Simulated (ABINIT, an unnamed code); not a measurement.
**Rhodium (Fm-3m): electron-phonon coupling**

How strong is the electron-phonon coupling in Rhodium (Fm-3m)?

Calculated with ABINIT 10.8.3; DFT PBE, scalar-relativistic, plane waves, PseudoDojo norm-conserving pseudopotentials.

The database entry behind the starting cell differs from later determinations by our own check (an axis about 0.2 % short against later determinations), so it need not match the best structure at ambient conditions.

## Step 1: Set-up

Symmetry: Fm-3m, No. 225, cubic system. The conventional cell has a = 3.796 Å, b = 3.796 Å, c = 3.796 Å, α = 90.00°, β = 90.00°, γ = 90.00°. Rh has 12 Rh at 2.68 Å nearest.

## Step 2: A first look

A first run with smearing and empty bands tells whether the crystal has a gap, which decides between fixed occupations and smearing later on.

probe.abi reads:

```
# ground state
tolvrs 1.0d-08
prtden 1
prtwf 1

# basis, mesh and filling
ecut 40.0
ngkpt 8 8 8
nshiftk 1
shiftk 0.0 0.0 0.0
istwfk *1
occopt 7
tsmear 0.005
nband 15
nstep 100
diemac 9.0
prtebands 0
prtgsr 0

# cell and atoms
acell 3*1.0 Angstrom
rprim 
    0.0 1.89785 1.89785
    1.89785 0.0 1.89785
    1.89785 1.89785 0.0
ntypat 1
znucl 45
natom 1
typat 1
xred 
    0.0 0.0 0.0
pp_dirpath "./pseudo"
pseudos "Rh.upf"
```

Run with:

```console
OMP_NUM_THREADS=1 mpirun -n 16 abinit probe.abi > probe.log
```

Numbers of over 12 decimals in the logs are rounded to 6 here.

probe.abo, the main output file:

```text
[banners, grids, parts of the stress and lines that vanish by symmetry left out]
- input  file    -> probe.abi
- output file    -> probe.abo
- root for input  files -> probei
[...]
Symmetries : space group Fm -3 m (#225); Bravais cF (face-center cubic)
[...]
mpw =        1139          nfft =       27000          nkpt =          29
[...]
== DATASET  1 ==================================================================
[...]
-    --> not optimal distribution: autoparal keyword recommended in input file <--
[...]
cutoff_energies: {ecut:  40.0, pawecutdg:  -1.0, }
[...]
ETOT  1  -117.23054895195    -1.172E+02 2.116E-01 1.066E+02
 ETOT  2  -117.25589412524    -2.535E-02 7.920E-03 1.180E+02
 ETOT  3  -117.28769532822    -3.180E-02 9.788E-03 5.988E-02
 ETOT  4  -117.28771633700    -2.101E-05 1.635E-03 2.646E-04
 ETOT  5  -117.28771638428    -4.729E-08 1.005E-03 5.875E-06
 ETOT  6  -117.28771638545    -1.166E-09 1.372E-04 6.831E-08
 ETOT  7  -117.28771638546    -1.350E-11 8.300E-05 2.160E-11
 At SCF step    7       vres2   =  2.16E-11 < tolvrs=  1.00E-08 =>converged.
[...]
sigma(1 1)= -2.57773764E-04  sigma(3 2)=  0.00000000E+00
  sigma(2 2)= -2.57773764E-04  sigma(3 1)=  0.00000000E+00
  sigma(3 3)= -2.57773764E-04  sigma(2 1)=  0.00000000E+00
[...]
convergence: {deltae: -1.350E-11, res2:  2.160E-11, residm:  8.300E-05, diffor: null, }
etotal    :  -1.17287716E+02
[...]
sigma(1 1)= -2.57773764E-04  sigma(3 2)=  0.00000000E+00
  sigma(2 2)= -2.57773764E-04  sigma(3 1)=  0.00000000E+00
  sigma(3 3)= -2.57773764E-04  sigma(2 1)=  0.00000000E+00
[...]
- sigma(1 1)= -7.58396597E+00  sigma(3 2)=  0.00000000E+00
- sigma(2 2)= -7.58396597E+00  sigma(3 1)=  0.00000000E+00
- sigma(3 3)= -7.58396597E+00  sigma(2 1)=  0.00000000E+00
[...]
fcart     -0.0000000000E+00 -0.0000000000E+00 -0.0000000000E+00
           strten     -2.5777376391E-04 -2.5777376391E-04 -2.5777376391E-04
================================================================================

[key lines of the parts left out:]
pressure_GPa:   7.5840E+00
```

Run time: 2.1 s. Hardware: 16 MPI ranks of Arm Neoverse V2, shared host.

This step gave:

```
volume per atom   : 13.67 Å³
pressure          : 7.584 GPa
gap on the k-mesh : 0 eV
```

No gap opens on this mesh, so smearing is kept; the printed pressure holds the stress of the finite basis too.

## Step 3: Relaxing the cell and atoms

The harmonic expansion needs vanishing forces, and a free crystal bears no stress, so cell and atoms are brought to rest. Stress is more sensitive to the basis than forces are: the last 3 Ha under the cutoff are smoothed with ecutsm, and the cutoff is raised above that of the later runs.

relax.abi reads:

```
# relaxation
ionmov 2
optcell 2
dilatmx 1.08
ntime 40
tolmxf 1.0d-05
tolvrs 1.0d-14
prtwf 0
prtden 0
chksymtnons 0

# basis, mesh and filling
ecut 49.0
ecutsm 3.0
ngkpt 12 12 12
nshiftk 1
shiftk 0.0 0.0 0.0
istwfk *1
occopt 7
tsmear 0.01
nband 15
nstep 100
diemac 1000000.0
prtebands 0
prtgsr 0

# cell and atoms
acell 3*1.0 Angstrom
rprim 
    0.0 1.89785 1.89785
    1.89785 0.0 1.89785
    1.89785 1.89785 0.0
ntypat 1
znucl 45
natom 1
typat 1
xred 
    0.0 0.0 0.0
pp_dirpath "./pseudo"
pseudos "Rh.upf"
```

Run with:

```console
OMP_NUM_THREADS=1 mpirun -n 16 abinit relax.abi > relax.log
```

relax.abo, the main output file:

```text
[banners, grids, parts of the stress and lines that vanish by symmetry left out]
- input  file    -> relax.abi
- output file    -> relax.abo
- root for input  files -> relaxi
[...]
Symmetries : space group Fm -3 m (#225); Bravais cF (face-center cubic)
[...]
mpw =        1932          nfft =       46656          nkpt =          72
[...]
== DATASET  1 ==================================================================
[...]
cutoff_energies: {ecut:  49.0, pawecutdg:  -1.0, }
[...]
ETOT  1  -117.22725957095    -1.172E+02 3.185E-01 1.830E+02
 ETOT  2  -117.26138282079    -3.412E-02 1.141E-02 1.778E+02
 ETOT  3  -117.28970275494    -2.832E-02 5.836E-03 3.011E-02
 ETOT  4  -117.28970900772    -6.253E-06 3.742E-03 9.199E-04
 ETOT  5  -117.28970911762    -1.099E-07 1.894E-03 3.519E-06
[...]
At SCF step    9       vres2   =  1.12E-15 < tolvrs=  1.00E-14 =>converged.
[...]
sigma(1 1)= -2.76830721E-04  sigma(3 2)=  0.00000000E+00
  sigma(2 2)= -2.76830721E-04  sigma(3 1)=  0.00000000E+00
  sigma(3 3)= -2.76830721E-04  sigma(2 1)=  0.00000000E+00
[...]
convergence: {deltae: -5.542E-13, res2:  1.125E-15, residm:  5.294E-04, diffor: null, }
etotal    :  -1.17289709E+02
[...]
ETOT  1  -117.27791675962    -1.173E+02 5.265E-04 8.263E+01
[...]
At SCF step    9       vres2   =  1.76E-15 < tolvrs=  1.00E-14 =>converged.
[...]
sigma(1 1)= -4.20292316E-05  sigma(3 2)=  0.00000000E+00
  sigma(2 2)= -4.20292316E-05  sigma(3 1)=  0.00000000E+00
  sigma(3 3)= -4.20292316E-05  sigma(2 1)=  0.00000000E+00
[...]
convergence: {deltae:  2.075E-12, res2:  1.757E-15, residm:  1.985E-05, diffor: null, }
etotal    :  -1.17290072E+02
[...]
ETOT  1  -117.28965937020    -1.173E+02 2.581E-05 2.832E+00
[...]
At SCF step    8       vres2   =  3.02E-16 < tolvrs=  1.00E-14 =>converged.
[...]
sigma(1 1)= -2.12326725E-06  sigma(3 2)=  0.00000000E+00
  sigma(2 2)= -2.12326725E-06  sigma(3 1)=  0.00000000E+00
  sigma(3 3)= -2.12326725E-06  sigma(2 1)=  0.00000000E+00
[...]
convergence: {deltae:  2.828E-12, res2:  3.025E-16, residm:  9.821E-06, diffor: null, }
etotal    :  -1.17290081E+02
[...]
ETOT  1  -117.29008001203    -1.173E+02 8.176E-06 8.162E-03
[...]
ETOT  6  -117.29008123536    -3.396E-12 4.402E-06 2.658E-12
 ETOT  7  -117.29008123535     4.320E-12 5.386E-06 2.362E-15
 At SCF step    7       vres2   =  2.36E-15 < tolvrs=  1.00E-14 =>converged.
[...]
sigma(1 1)= -1.81527213E-08  sigma(3 2)=  0.00000000E+00
  sigma(2 2)= -1.81527212E-08  sigma(3 1)=  0.00000000E+00
  sigma(3 3)= -1.81527212E-08  sigma(2 1)=  0.00000000E+00
[...]
convergence: {deltae:  4.320E-12, res2:  2.362E-15, residm:  5.386E-06, diffor: null, }
etotal    :  -1.17290081E+02
[...]
At Broyd/MD step   4, gradients are converged :
[...]
sigma(1 1)= -1.81527213E-08  sigma(3 2)=  0.00000000E+00
  sigma(2 2)= -1.81527212E-08  sigma(3 1)=  0.00000000E+00
  sigma(3 3)= -1.81527212E-08  sigma(2 1)=  0.00000000E+00
[...]
- sigma(1 1)= -5.34071499E-04  sigma(3 2)=  0.00000000E+00
- sigma(2 2)= -5.34071498E-04  sigma(3 1)=  0.00000000E+00
- sigma(3 3)= -5.34071498E-04  sigma(2 1)=  0.00000000E+00
[...]
fcart     -0.0000000000E+00 -0.0000000000E+00 -0.0000000000E+00
           strten     -1.8152721271E-08 -1.8152721250E-08 -1.8152721236E-08
================================================================================

[key lines of the parts left out:]
pressure_GPa:   5.3407E-04
Total energy (etotal) [Ha]= -1.17290081235353E+02
```

Run time: 14 s. Hardware: 16 MPI ranks.

Step by step:

| step | energy less that of the first step (eV) | largest force (eV/Å) | volume (Å³) |
| --- | --- | --- | --- |
| 1 | 0.0000 | 0.0000 | 13.67 |
| 2 | -0.0099 | 0.0000 | 14.01 |
| 3 | -0.0101 | 0.0000 | 14.08 |
| 4 | -0.0101 | 0.0000 | 14.08 |

| conventional cell, symmetrised | before | after | change |
| --- | --- | --- | --- |
| a (Å) | 3.796 | 3.833 | +1.0 % |
| b (Å) | 3.796 | 3.833 | +1.0 % |
| c (Å) | 3.796 | 3.833 | +1.0 % |
| volume (Å³/atom) | 13.67 | 14.08 | +3.0 % |

The relaxed structure:

```xyz
1
Lattice="0.0000 1.9167 1.9167 1.9167 0.0000 1.9167 1.9167 1.9167 0.0000" Properties=species:S:1:pos:R:3 pbc="T T T"
Rh    0.0000    0.0000    0.0000
```

This step gave:

```yaml
volume_per_atom: 14.08 Å³
pressure: 5.34e-4 GPa
```

The volume changes by +3.0 % in this run and stands +3.0 % from the first cell.

## Step 4: Self-consistent run for the response

First-order wavefunctions inherit every error of the ground state, hence the very tight tolvrs. Smearing stays on, as the first look found no gap above 0.3 eV.

gs.abi reads:

```
# ground state
tolvrs 1.0d-16
prtden 1
prtwf 1

# basis, mesh and filling
ecut 40.0
ngkpt 12 12 12
nshiftk 1
shiftk 0.0 0.0 0.0
istwfk *1
occopt 7
tsmear 0.01
nband 15
nstep 100
diemac 1000000.0
prtebands 0
prtgsr 0

# cell and atoms
acell 3*1.0 Angstrom
rprim 
    0.0 1.916672051 1.916672051
    1.916672051 0.0 1.916672051
    1.916672051 1.916672051 0.0
ntypat 1
znucl 45
natom 1
typat 1
xred 
    0.0 0.0 0.0
pp_dirpath "./pseudo"
pseudos "Rh.upf"
```

Run with:

```console
OMP_NUM_THREADS=1 mpirun -n 16 abinit gs.abi > gs.log
```

gs.abo, the main output file:

```text
[banners, grids, parts of the stress and lines that vanish by symmetry left out]
- input  file    -> gs.abi
- output file    -> gs.abo
- root for input  files -> gsi
[...]
Symmetries : space group Fm -3 m (#225); Bravais cF (face-center cubic)
[...]
mpw =        1174          nfft =       27000          nkpt =          72
[...]
== DATASET  1 ==================================================================
[...]
cutoff_energies: {ecut:  40.0, pawecutdg:  -1.0, }
[...]
ETOT  1  -117.22983270526    -1.172E+02 3.667E-01 1.082E+02
 ETOT  2  -117.25883415292    -2.900E-02 6.542E-02 1.101E+02
 ETOT  3  -117.28981772050    -3.098E-02 5.460E-03 1.688E-02
 ETOT  4  -117.28982593846    -8.218E-06 2.343E-03 5.687E-04
 ETOT  5  -117.28982605976    -1.213E-07 1.451E-03 2.411E-06
[...]
ETOT  9  -117.28982606002    -1.378E-12 4.616E-04 1.762E-15
 ETOT 10  -117.28982606002    -2.103E-12 2.097E-04 9.177E-18
 At SCF step   10       vres2   =  9.18E-18 < tolvrs=  1.00E-16 =>converged.
[...]
sigma(1 1)=  3.92677266E-05  sigma(3 2)=  0.00000000E+00
  sigma(2 2)=  3.92677266E-05  sigma(3 1)=  0.00000000E+00
  sigma(3 3)=  3.92677266E-05  sigma(2 1)=  0.00000000E+00
[...]
convergence: {deltae: -2.103E-12, res2:  9.177E-18, residm:  2.097E-04, diffor: null, }
etotal    :  -1.17289826E+02
[...]
sigma(1 1)=  3.92677266E-05  sigma(3 2)=  0.00000000E+00
  sigma(2 2)=  3.92677266E-05  sigma(3 1)=  0.00000000E+00
  sigma(3 3)=  3.92677266E-05  sigma(2 1)=  0.00000000E+00
[...]
- sigma(1 1)=  1.15529640E+00  sigma(3 2)=  0.00000000E+00
- sigma(2 2)=  1.15529640E+00  sigma(3 1)=  0.00000000E+00
- sigma(3 3)=  1.15529640E+00  sigma(2 1)=  0.00000000E+00
[...]
fcart     -0.0000000000E+00 -0.0000000000E+00 -0.0000000000E+00
           strten      3.9267726589E-05  3.9267726589E-05  3.9267726589E-05
================================================================================

[key lines of the parts left out:]
pressure_GPa:  -1.1553E+00
```

The job ended after 3.8 s (16 MPI ranks; 59 s of CPU time).

Read from the output:

```yaml
pressure: -1.155 GPa
```

The cell stands at -1.2 GPa: the relaxation ran with a smoothed and higher cutoff, and the difference is a stress of the finite basis.

[end of part 1 of 6]

[Host names and launcher messages were left out of these logs when they were recorded.]

[Logs are printed without paths, hosts, clocks, repeated set-up lines and the standing remarks that a program may print on its own settings, such as how far it seeks lower states.]

[Hosts, paths, dates, database ids (printed as entryN), source tags and the programs' standing remarks are cut or masked in the printed files.]
